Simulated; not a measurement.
# H_i (bond centre, by F) in NaLaF4 (P1), charge +1, part 2 of 2

How does the lattice of NaLaF4 (P1) respond to H_i (bond centre, by F) at charge +1, and which states lie at the filling edge? The model is a cell of 72 host atoms with 1 H put in.

Plane-wave PAW DFT, PBEsol; relaxation and single points of a defect supercell at fixed charge in a uniform background.

So far. Step 2 (Relaxation, PBEsol): Among the atoms that came to bonding distance: F49–H73 1.08 Å (from 2.28).

### Step 3. Single point

Level of this step: plane-wave PAW DFT, PBEsol; single point of a charged defect supercell on the structure relaxed with PBEsol.

Defect states can disperse in a cell of this size, so the energy is taken again at a 2×2×2 shifted mesh, on the relaxed structure. This run also reports how far each state near the gap is spread.

The sampling is now a 2×2×2 shifted mesh.

Contents of qp1.point/input.yaml:

```yaml
crystal:
  checkpoint: "../qp1.relax.run"
  host: checkpoint
total_charge: 1
basis:
  ecutwfc: 420
  xc_grid: 2
hamiltonian:
  xc: pbesol
kpoints:
  mp_grid: { grid: [2, 2, 2], shift: [0.5, 0.5, 0.5] }
scf:
  occupations: { method: fermi_dirac, width: 0.01 }
  max_iter: 60
output:
  forces: true
  eigenvalues: true
  charged_corrections:
    epsilon: [[2.47, 0.0, 0.0], [0.0, 2.5, -0.05], [0.0, -0.05, 2.53]]
    static_epsilon: [[9.07, 0.02, -0.16], [0.02, 10.99, -3.19], [-0.16, -3.19, 13.51]]
    defect_position: [0.42166, 0.422529, 0.518846]
  eigenstates: { localisation: true }
  populations: true
  band_densities: [{ bands: [v1, v1] }, { bands: [c1, c1] }]
  write_density: true
  write_potential: true
  volumetric_format: npy
checkpoint:
  read: "../qp1.relax.run"
  write: "../qp1.point.run"
  compress: false
  write_wavefunctions: false
  write_every: 100000
```

On the command line:

```console
> dft run input.yaml --threads 4 --pin off --max-ram 7536MiB --backend cpu --events-out ev --progress --plain --runs-dir out
```

Numbers of over 12 decimals in the logs are rounded to 6 here.

Output:

```text
[...]
crystal.checkpoint: the structure is that of <dir>, a `relax` run, at its step 15: its result, under pbesol at a charge of 1 e; 73 atoms read, 0 with a starting moment; crystal.structure_sha256 for this input is
La: projections on atomic orbitals take those of the free atom [Kr 4d10] 4f0 5s2 5p6 5d1 6s2, of charge +0.00 (hamiltonian.pseudopotentials.projection_atoms); the dataset's partial waves leave at most 1.9e-5 of an orbital's norm unspanned inside its sphere
[...]
Crystal: 73 atoms, lattice volume = 992.090 Å³
Basis set: ecut = 420 eV, 19377 PW (Γ), exchange–correlation on 144×144×144 points (8 copies of the dense FFT grid, shifted against one another)
Bands: 361, of which v1, the nominal top of the filled ones, is band 288 counted from 1 (287 counted from 0)
Symmetry: 1 space group operations
[...]
k-points: 4 of 8 (time reversal used)
[...]
Stability of the state it starts from, as read at its close in the unpolarized treatment: not read negative (Ritz values of 1 − χ₀K, real part plus size of imaginary part, from 1.1 to 1.2, by its mixing steps under no symmetry)
[...]
iter 1 solved again at ethr=1.33e-8 eV; its pass at ethr=3.10e-3 eV (dr2=7.68e-5 eV) is discarded
[...]
SCF iter   3: F=-130221.206163 eV  HF=-130221.206163 eV  |F-HF|=1.51e-7  |Δ(HF+E_count)|=   4.28e-7  Δρ=4.52e-6  dr2=9.00e-8  ethr=1.74e-11  ⟨swp⟩=10.8  Hψ=9462  notcnv=0
SCF 1 converged in 3 iterations: F = -130221.206163 eV  dr2 = 9.00e-8
[...]
SCF converged after 3 iterations
Free energy (F): -130221.206163 eV
[...]
Internal energy: -130221.206163 eV  (E = F + TS)
E sigma→0 (E₀):  -130221.206163 eV
Fermi energy:    7.067605 eV
[...]
--- Forces (eV/Å), atoms counted from 1 ---
  atom   1  Na     0.01246310    -0.00138745     0.00786005
  atom   2  Na     0.00372065    -0.00068176    -0.00272032
  [... 20 atoms left out ...]
  atom  23  La    -0.00202093    -0.00661006     0.01856832
  [... 5 atoms left out ...]
  atom  29  F      0.00750997     0.00072348    -0.00541948
  [... 5 atoms left out ...]
  atom  35  F      0.00279165    -0.00555928    -0.00412344
  [... 3 atoms left out ...]
  atom  39  F     -0.00204186    -0.00088450    -0.00427271
  [... 2 atoms left out ...]
  atom  42  F     -0.01101957     0.00240858    -0.00671811
  [... 6 atoms left out ...]
  atom  49  F     -0.00144330    -0.01436075     0.01164460
  [... 3 atoms left out ...]
  atom  53  F     -0.00223781    -0.00402867     0.00329777
  [... 7 atoms left out ...]
  atom  61  F      0.00296010    -0.00178005    -0.01434551
  [... 11 atoms left out ...]
  atom  73  H      0.00292785     0.01842587    -0.01138672
  max |Σ_I F_I| component: 2.00e-4 eV/Å
[...]
F Makov-Payne    = n/a  (the rows are of the electrons' constant alone; dft place-levels tells what screens the charge)
[...]
--- Band table (eV) ---
[...]
[... further k-points left out ...]
--- Löwdin populations: 73 sites ---
  site symbol       q [e]
     0     Na      8.2024
     1     Na      8.2077
  [... 20 atoms left out ...]
    22     La      9.8295
  [... 5 atoms left out ...]
    28      F      7.4763
  [... 5 atoms left out ...]
    34      F      7.4572
  [... 3 atoms left out ...]
    38      F      7.4404
  [... 2 atoms left out ...]
    41      F      7.4644
  [... 6 atoms left out ...]
    48      F      7.4113
  [... 3 atoms left out ...]
    52      F      7.4141
  [... 7 atoms left out ...]
    60      F      7.4219
  [... 11 atoms left out ...]
    72      H      0.5876
  spilling = 0.002182 (of n_electrons = 576.000000)
--- Band densities, each state counted as filled ---
  window                                       electrons  max residual (eV)  cut levels
  bands: [v1, v1]                               2.000000             3.4e-9           0
  bands: [c1, c1]                               2.000000             8.8e-5           0
```

Wall time 40 s (4 threads of Intel Xeon 6975P-C (Granite Rapids), shared host); peak memory 5.8 GiB.

The column dr2 measures how far the density is from self-consistency, as an energy; F and HF (Harris–Foulkes) agree once it is small.

Under PBEsol at a 2×2×2 shifted mesh the largest force component on this structure is 0.02 eV/Å.

States next to the filling edge at the first k-point, on the run's own zero (eigenstates.tsv). The participation number counts the atoms that a state is spread over, of 73; bands count from 0.

```tsv
spin	band	energy (eV)	occupation	participation	largest share on	share
both	282	3.732	2.00	24.0	F51	0.10
both	283	3.750	2.00	19.9	F50	0.13
both	284	3.758	2.00	17.9	F52	0.12
both	285	3.783	2.00	17.0	F60	0.15
both	286	3.811	2.00	14.9	F51	0.16
both	287	3.853	2.00	12.4	F52	0.16
both	288	10.276	0.00	1.7	La19	0.77
both	289	10.321	0.00	1.5	La19	0.81
both	290	10.349	0.00	1.7	La19	0.77
both	291	10.376	0.00	2.0	La19	0.69
both	292	10.409	0.00	1.4	La19	0.85
```

Under PBEsol at the first k-point of a 2×2×2 shifted mesh, the highest filled state is spread over 12 of 73 atoms, and the lowest empty one, 6.42 eV above it, is spread over 2 of 73 atoms.

Löwdin populations of the atoms near the centre, and their excess over far atoms of the same element, which can also hold differences between inequivalent host sites (the log counts sites from 0):

```tsv
atom	distance from the centre (Å)	electrons	excess
F39	0.80	7.440	-0.015
H73	1.29	0.588	-
Na1	1.50	8.202	-0.007
F49	2.28	7.411	-0.044
F61	2.30	7.422	-0.033
F29	2.82	7.476	0.021
La23	2.93	9.829	0.007
F42	2.97	7.464	0.009
```

Smooth density of the highest filled band in the ac plane at fractional y = 0.423, through the centre, with atoms of Na and F within 0.45 Å of it.

Ten steps, logarithmic in the rise over the least value, from '0' (0.00 Å⁻³) to '9' (0.11 Å⁻³), each cell a mean:
```
974200013320000000000000000036
664200013431000000012100000014
222100001210000000023100000001
000000000000000000012100000000
000000000000000000000000000000
001232100000000000000000000000
002785200000000000000000002100
003896200000000000000000001100
002563100000000000000000000000
000111000000000000000000000000
000000000000000000000000000000
110000000000000000000000100001
110001110000000000000024410001
100026631000000000000136510000
000038841000000000000023200000
000025521000000000000000000000
100001110000000000000000000011
210000000000000000000000000012
310000000023210001222000000012
210001100012210001332100000011
000011100000000001111000000000
000001000000000000000000000000
211000000000000000000000000011
652100001100000000000000000024
```
Columns run along a (10.6 Å), rows up along c (9.8 Å). Atoms in or near the plane, at fractional coordinates: Na at (0.30, 0.60), Na at (0.83, 0.08), F at (0.18, 0.39), F at (0.68, 0.89), F at (0.02, 0.97), F at (0.48, 0.47), F at (0.30, 0.94), F at (0.79, 0.44), F at (0.38, 0.21), F at (0.87, 0.71), F at (0.12, 0.70), F at (0.63, 0.19).

Smooth density of the lowest empty band in the ac plane at fractional y = 0.423, through the centre, with atoms of Na and F within 0.45 Å of it.

Ten steps, logarithmic in the rise over the least value, from '_' (0.00 × 1e-2 Å⁻³) to '@' (3.01 × 1e-2 Å⁻³), each cell a mean:
```
__________________::..__..++@@@@**::..______________________
________________....______--****--__________________________
__________________________..::::________....________________
____________________________________________________________
____________________________________________________________
______________________________________..____________________
____________________________________::==::__________________
____________________________________::++**--________________
____________________________________..++##++..______________
____________________________________::====..________________
__________________________________..----::__________________
__________________________..--::....::::..__________________
__________________________::==::____....____________________
____________..______________..______________..::____________
__________..::____________..::--::..__________..____________
__________________________::==++==--..______________________
________________......__..==++****==::______________________
____________..........__..--++++++==....::....______________
______..::..--..______----....::::::::====::..______________
______..--==--..____::++==..--==::..++**::..________________
________::==++==::..::::..==****++::--==..__________________
__________..----::....__..++%%%%**--..::..__________________
______________....______..++@@@@##::......__________________
________________________..__**##::::::..____________________
```
Columns run along a (10.6 Å), rows up along c (9.8 Å). Atoms in or near the plane, at fractional coordinates: Na at (0.30, 0.60), Na at (0.83, 0.08), F at (0.18, 0.39), F at (0.68, 0.89), F at (0.02, 0.97), F at (0.48, 0.47), F at (0.30, 0.94), F at (0.79, 0.44), F at (0.38, 0.21), F at (0.87, 0.71), F at (0.12, 0.70), F at (0.63, 0.19).

Electrostatic potential energy in the ac plane at fractional y = 0.423, through the centre, with atoms of Na and F within 0.45 Å of it. With pseudopotentials it is smooth inside the atoms' cores, unlike the true potential.

Values in eV, 13 rows by 16 columns, each cell a mean:
```
-34  -5  11   8 -28 -20   3 -16 -20   0  -2  -3   9   8  10  -3
  4  10  12  11  -2   2   9   4   3   7 -17 -20  10  11  11  10
  9  10  10  12  12  12  11   9   9   8   5   6  10   9   8   9
  9 -14 -22   9   9   8  10   4   5  -1 -19 -13   4 -15 -24   7
  8  -7 -12   7 -12 -14   7  10   7 -12 -36 -31  -1   1  -3   8
 -7   5  10   7 -17 -19   6   7   7   0 -15  -9   5   9   5  -6
-25  -1   7   7   7   7   6 -26 -14   9   7   5 -16  -3   1 -23
 -6   5 -19 -21  10  11  10  -4   2  11  11   6 -26  -9   6  -6
  8   9  -1  -2  11  12  11  11  10  10  11  12  11  11  10   8
  5   5  -2   0   8   1 -10   8  10   5  -2  11  12  11  11   3
  6  -9 -33 -27   0 -11 -27   4   9 -15 -33   3   8   5   9   8
  8  -7 -31 -24   1   9   6   4   3   4   1   9 -11 -31  -2  10
 -8   3   1   3   4   7   3 -16 -19   0   9   9  -5 -22   1   7
```
Columns run along a (10.6 Å; values clipped at the 3rd and 97th percentile), rows up along c (9.8 Å). Atoms in or near the plane, at fractional coordinates: Na at (0.30, 0.60), Na at (0.83, 0.08), F at (0.18, 0.39), F at (0.68, 0.89), F at (0.02, 0.97), F at (0.48, 0.47), F at (0.30, 0.94), F at (0.79, 0.44), F at (0.38, 0.21), F at (0.87, 0.71), F at (0.12, 0.70), F at (0.63, 0.19).

### Step 4. A variation

The first relaxation is repeated from undisplaced atoms, with a change in its input.

Contents of qp1.try0/input.yaml:

```yaml
crystal:
  lattice:
    - [-0.02526621, 8.61811788, 6.22362966]
    - [6.16833309, -4.42122477, 6.15307717]
    - [6.14437863, 4.4282739, -6.15502554]
  atoms:
    - { symbol: Na, position: [0.32437409, 0.41515784, 0.5756916] }
    - { symbol: Na, position: [0.32437409, 0.91515784, 0.0756916] }
[... 16 atom lines left out ...]
    - { symbol: La, position: [0.50200562, 0.24717922, 0.25168542] }
[... 3 atom lines left out ...]
    - { symbol: La, position: [0.66483388, 0.36756009, 0.63344806] }
[... 5 atom lines left out ...]
    - { symbol: F, position: [0.18221622, 0.39138511, 0.38586953] }
[... 5 atom lines left out ...]
    - { symbol: F, position: [0.51866479, 0.19578882, 0.69288619] }
[... 3 atom lines left out ...]
    - { symbol: F, position: [0.52118465, 0.42890785, 0.45898118] }
[... 2 atom lines left out ...]
    - { symbol: F, position: [0.29751168, 0.67192842, 0.6620789] }
[... 6 atom lines left out ...]
    - { symbol: F, position: [0.37697411, 0.19038638, 0.44534775] }
[... 3 atom lines left out ...]
    - { symbol: F, position: [0.37736083, 0.44868851, 0.20915407] }
[... 4 atom lines left out ...]
    - { symbol: F, position: [0.49438018, 0.74550823, 0.50164867] }
[... 2 atom lines left out ...]
    - { symbol: F, position: [0.48159977, 0.48922867, 0.74781073] }
[... 11 atom lines left out ...]
    - { symbol: H, position: [0.42166, 0.422529, 0.518846] }
  host:
    repeats: [1, 1, 1]
    atoms:
      - { symbol: Na, position: [0.32437409, 0.41515784, 0.5756916] }
      - { symbol: Na, position: [0.32437409, 0.91515784, 0.0756916] }
      # ... 70 more atoms of the perfect host
total_charge: 1
basis:
  ecutwfc: 420
  xc_grid: 2
hamiltonian:
  xc: pbesol
kpoints:
  mp_grid: { grid: [1, 1, 1], shift: [0.25, 0.25, 0.25] }
scf:
  occupations: { method: fermi_dirac, width: 0.01 }
  max_iter: 60
output:
  forces: true
  charged_corrections:
    epsilon: [[2.47, 0.0, 0.0], [0.0, 2.5, -0.05], [0.0, -0.05, 2.53]]
    static_epsilon: [[9.07, 0.02, -0.16], [0.02, 10.99, -3.19], [-0.16, -3.19, 13.51]]
    defect_position: [0.42166, 0.422529, 0.518846]
relax:
  f_tol: 0.02
  max_steps: 40
  escape_saddle: false
```

Output:

```text
[...]
Crystal: 73 atoms, lattice volume = 992.090 Å³
Basis set: ecut = 420 eV, 19377 PW (Γ), exchange–correlation on 144×144×144 points (8 copies of the dense FFT grid, shifted against one another)
Bands: 361, of which v1, the nominal top of the filled ones, is band 288 counted from 1 (287 counted from 0)
Symmetry: 1 space group operations
[...]
k-points: 1
[...]
SCF iter   1: F=—  HF=-130216.912761 eV  |F-HF|=—  |Δ(HF+E_count)|=         —  Δρ=1.51e-2  dr2=2.65e0  ethr=1.77e-3  ⟨swp⟩=5.0  Hψ=1166  notcnv=0
[...]
SCF iter   8: F=-130215.860754 eV  HF=-130215.860752 eV  |F-HF|=1.42e-6  |Δ(HF+E_count)|=   2.53e-5  Δρ=1.99e-5  dr2=3.96e-6  ethr=1.74e-9  ⟨swp⟩=4.0  Hψ=1093  notcnv=0
SCF 1 converged in 8 iterations: F = -130215.860754 eV  dr2 = 3.96e-6
[...]
relax step   1: F+E_penalty+E_count = -130215.86075352 eV  Δ(F+E_penalty+E_count) = +0.000e0 eV  max|allowed force component| = 1.011e1 eV/Å  Δτ_max = 0.0000 Å  (8 SCF iters, dr2 threshold 1.00e-5 eV, accepted)
[...]
relax step   2: F+E_penalty+E_count = -130217.97915227 eV  Δ(F+E_penalty+E_count) = -2.118e0 eV  max|allowed force component| = 8.132e0 eV/Å  Δτ_max = 0.1948 Å  (6 SCF iters, dr2 threshold 1.00e-4 eV, accepted)
[...]
relax step   5: F+E_penalty+E_count = -130220.19669058 eV  Δ(F+E_penalty+E_count) = -4.114e-1 eV  max|allowed force component| = 7.053e-1 eV/Å  Δτ_max = 0.2000 Å  (6 SCF iters, dr2 threshold 1.00e-4 eV, accepted)
[...]
relax step  10: F+E_penalty+E_count = -130220.68637991 eV  Δ(F+E_penalty+E_count) = -8.831e-2 eV  max|allowed force component| = 7.869e-1 eV/Å  Δτ_max = 0.1633 Å  (5 SCF iters, dr2 threshold 1.00e-4 eV, accepted)
[...]
relax step  15: F+E_penalty+E_count = -130220.97552003 eV  Δ(F+E_penalty+E_count) = -2.754e-2 eV  max|allowed force component| = 1.660e-1 eV/Å  Δτ_max = 0.2000 Å  (7 SCF iters, dr2 threshold 1.01e-5 eV, accepted)
[...]
relax step  20: F+E_penalty+E_count = -130221.02471225 eV  Δ(F+E_penalty+E_count) = -3.497e-3 eV  max|allowed force component| = 2.288e-2 eV/Å  Δτ_max = 0.0787 Å  (7 SCF iters, dr2 threshold 5.90e-7 eV, accepted)
[...]
relax step  25: F+E_penalty+E_count = -130221.03150381 eV  Δ(F+E_penalty+E_count) = -3.268e-4 eV  max|allowed force component| = 1.262e-2 eV/Å  Δτ_max = 0.0276 Å  (8 SCF iters, accepted)
NSCF: frozen V_eff on 1 k-points
[...]
SCF converged after 8 iterations
Free energy (F): -130221.031504 eV
[...]
Internal energy: -130221.031504 eV  (E = F + TS)
E sigma→0 (E₀):  -130221.031504 eV
Fermi energy:    7.070510 eV
[...]
--- Forces (eV/Å), atoms counted from 1 ---
  atom   1  Na    -0.00166802     0.00071355    -0.00341965
  atom   2  Na     0.00797775    -0.01262325    -0.00179613
  [... 16 atoms left out ...]
  atom  19  La    -0.00119680     0.00220300     0.00209077
  [... 3 atoms left out ...]
  atom  23  La     0.00126834    -0.00547541     0.00173035
  [... 5 atoms left out ...]
  atom  29  F     -0.00019844     0.00309713    -0.00220672
  [... 9 atoms left out ...]
  atom  39  F      0.00273249    -0.00122835    -0.00663275
  [... 2 atoms left out ...]
  atom  42  F      0.00551728     0.00487042    -0.00812011
  [... 6 atoms left out ...]
  atom  49  F     -0.00172587    -0.00042699    -0.00006836
  [... 3 atoms left out ...]
  atom  53  F     -0.00093070     0.00077069     0.00070914
  [... 7 atoms left out ...]
  atom  61  F      0.00361565    -0.00476925     0.00231981
[...]
atom  73  H     -0.00485529     0.00064435     0.00835693
  max |Σ_I F_I| component: 2.93e-5 eV/Å
[...]
--- Band table (eV) ---
[...]
--- Relaxed structure (25 steps of the walk, 25 accepted, 0 SCFs on fresh bases) ---
  F+E_penalty+E_count = -130221.03150381 eV   max|allowed force component| = 1.262e-2 eV/Å
  atoms:
    - { symbol: Na, position: [0.318387, 0.307644, 0.671017] }
    - { symbol: Na, position: [0.322156, 0.832389, 0.140728] }
[...]
- { symbol: La, position: [0.495392, 0.244590, 0.246111] }
[...]
- { symbol: La, position: [0.678779, 0.366052, 0.633508] }
[...]
- { symbol: F, position: [0.178837, 0.391854, 0.372462] }
[...]
- { symbol: F, position: [0.495573, 0.455348, 0.462186] }
[...]
- { symbol: F, position: [0.305890, 0.686032, 0.642061] }
    [... 6 atoms left out ...]
    - { symbol: F, position: [0.375823, 0.190807, 0.442952] }
    [... 3 atoms left out ...]
    - { symbol: F, position: [0.375240, 0.449696, 0.203920] }
    [... 7 atoms left out ...]
    - { symbol: F, position: [0.467430, 0.484713, 0.699654] }
    [... 11 atoms left out ...]
    - { symbol: H, position: [0.467573, 0.474188, 0.568729] }
```

Run time: 3.4 min. Hardware: 4 threads; peak memory 2.2 GiB.

The change under test: symmetric start. Keys that steer the run, such as step limits, occupations and the start, can differ too, as the input shows.

Relaxation path (22 of 25):

```tsv
step	energy less that of the first step (eV)	largest force component (eV/Å)
1	0.0000	10.1050
2	-2.1184	8.1322
3	-2.5151	15.2202
4	-3.9245	1.8409
6	-4.4698	0.3243
7	-4.5634	0.3952
8	-4.6676	0.8108
9	-4.7373	1.0099
10	-4.8256	0.7869
11	-4.9792	0.4145
12	-5.0483	0.5922
14	-5.0872	0.2225
15	-5.1148	0.1660
16	-5.1417	0.0631
17	-5.1527	0.0303
18	-5.1576	0.0432
19	-5.1605	0.0324
20	-5.1640	0.0229
22	-5.1684	0.0462
23	-5.1696	0.0229
24	-5.1704	0.0157
25	-5.1708	0.0126
```

The atoms that moved most (Å):

```tsv
atom	dx	dy	dz	length
Na1	-0.077	0.846	-1.286	1.541
Na5	-0.007	0.751	-1.070	1.307
Na2	-0.111	0.635	-0.923	1.126
H73	0.624	0.388	0.297	0.792
Na6	0.097	0.394	-0.516	0.657
F61	-0.323	-0.315	0.180	0.486
F39	0.183	-0.323	-0.016	0.372
F42	-0.036	-0.079	0.262	0.276
```

With the change (symmetric start) the relaxation ends 0.176 eV above the first.

From the caveats of place-levels on the PBEsol run of this state at a 2×2×2 shifted mesh, each cut to its opening words:

- charge +1: it parts from the run at its places by a charge that spreads by about 4 Å along one vector (1.7 Å or more is wide), by its potential at epsilon [[2.47, 0, 0], [...]
- charge +1: the far atoms show a dipole or second moment of the defect's charge, for which the correction takes or leaves out 0.07 eV: further moments aren't read, and the [...]

The relaxation ends 71 meV an atom lower, with a largest force component of 0.013 eV/Å.

### Step 5. Results

* charge: +1
* total moment: none, the run has no spin polarisation
* energy gained in the first finished relaxation of this state as set up: 5.33 eV, from the start as set up
* largest displacement from the places given at the start: 1.29 Å
* neighbours of H73: F 1.08, F 1.21, Na 2.22, F 2.49, La 2.54, F 2.63 Å
* highest filled state at the first k-point: spread over 12 of 73 atoms
* lowest empty state at the first k-point: 6.42 eV above it, spread over 2 of 73 atoms

In words: At charge +1 the cell relaxes by 5.33 eV from its start (a figure that depends in part on that start) in its first finished relaxation; after the last one (PBEsol) atoms stand up to 1.29 Å from the places given at the start; at the first k-point the highest filled state is spread over 12 of 73 atoms and the lowest empty one lies 6.42 eV above it. place-levels (PBEsol) holds charge +1 at 0 μB, and puts (+1/0) at 5.53 eV (no change of the lowest state) above the valence top, with a gap of 6.55 eV. The energy fell by 5.328 eV from the randomly displaced start; against the sites as typed, H73 ends farthest off, by 1.29 Å, once the mean shift is taken out. H73 ends 1.29 Å from where it was put, so the defect's name tells the start alone. Against a neutral run at the same places, place-levels reads the difference in charge as wide (3.97 Å where it is widest against the cell, wide from 1.66 Å); the carrier so read can be that of either run. With the change (symmetric start) the relaxation ends 0.176 eV above the first. Limits: PBEsol makes the gap too small and tends to spread out bound carriers; spin–orbit coupling, which can matter with heavy atoms, is left out.

[Logs are printed without paths, hosts, clocks, repeated set-up lines and the standing remarks that a program may print on its own settings, such as how far it seeks lower states.]

[Hosts, paths, dates, database ids (printed as entryN), source tags and the programs' standing remarks are cut or masked in the printed files.]

[A defect's name tells the site on which it was built; relaxed atoms can leave that site.]

[For some hosts the program warned that the k-mesh of the response run may be too coarse for force constants and the static dielectric constant; such warnings are not shown here.]
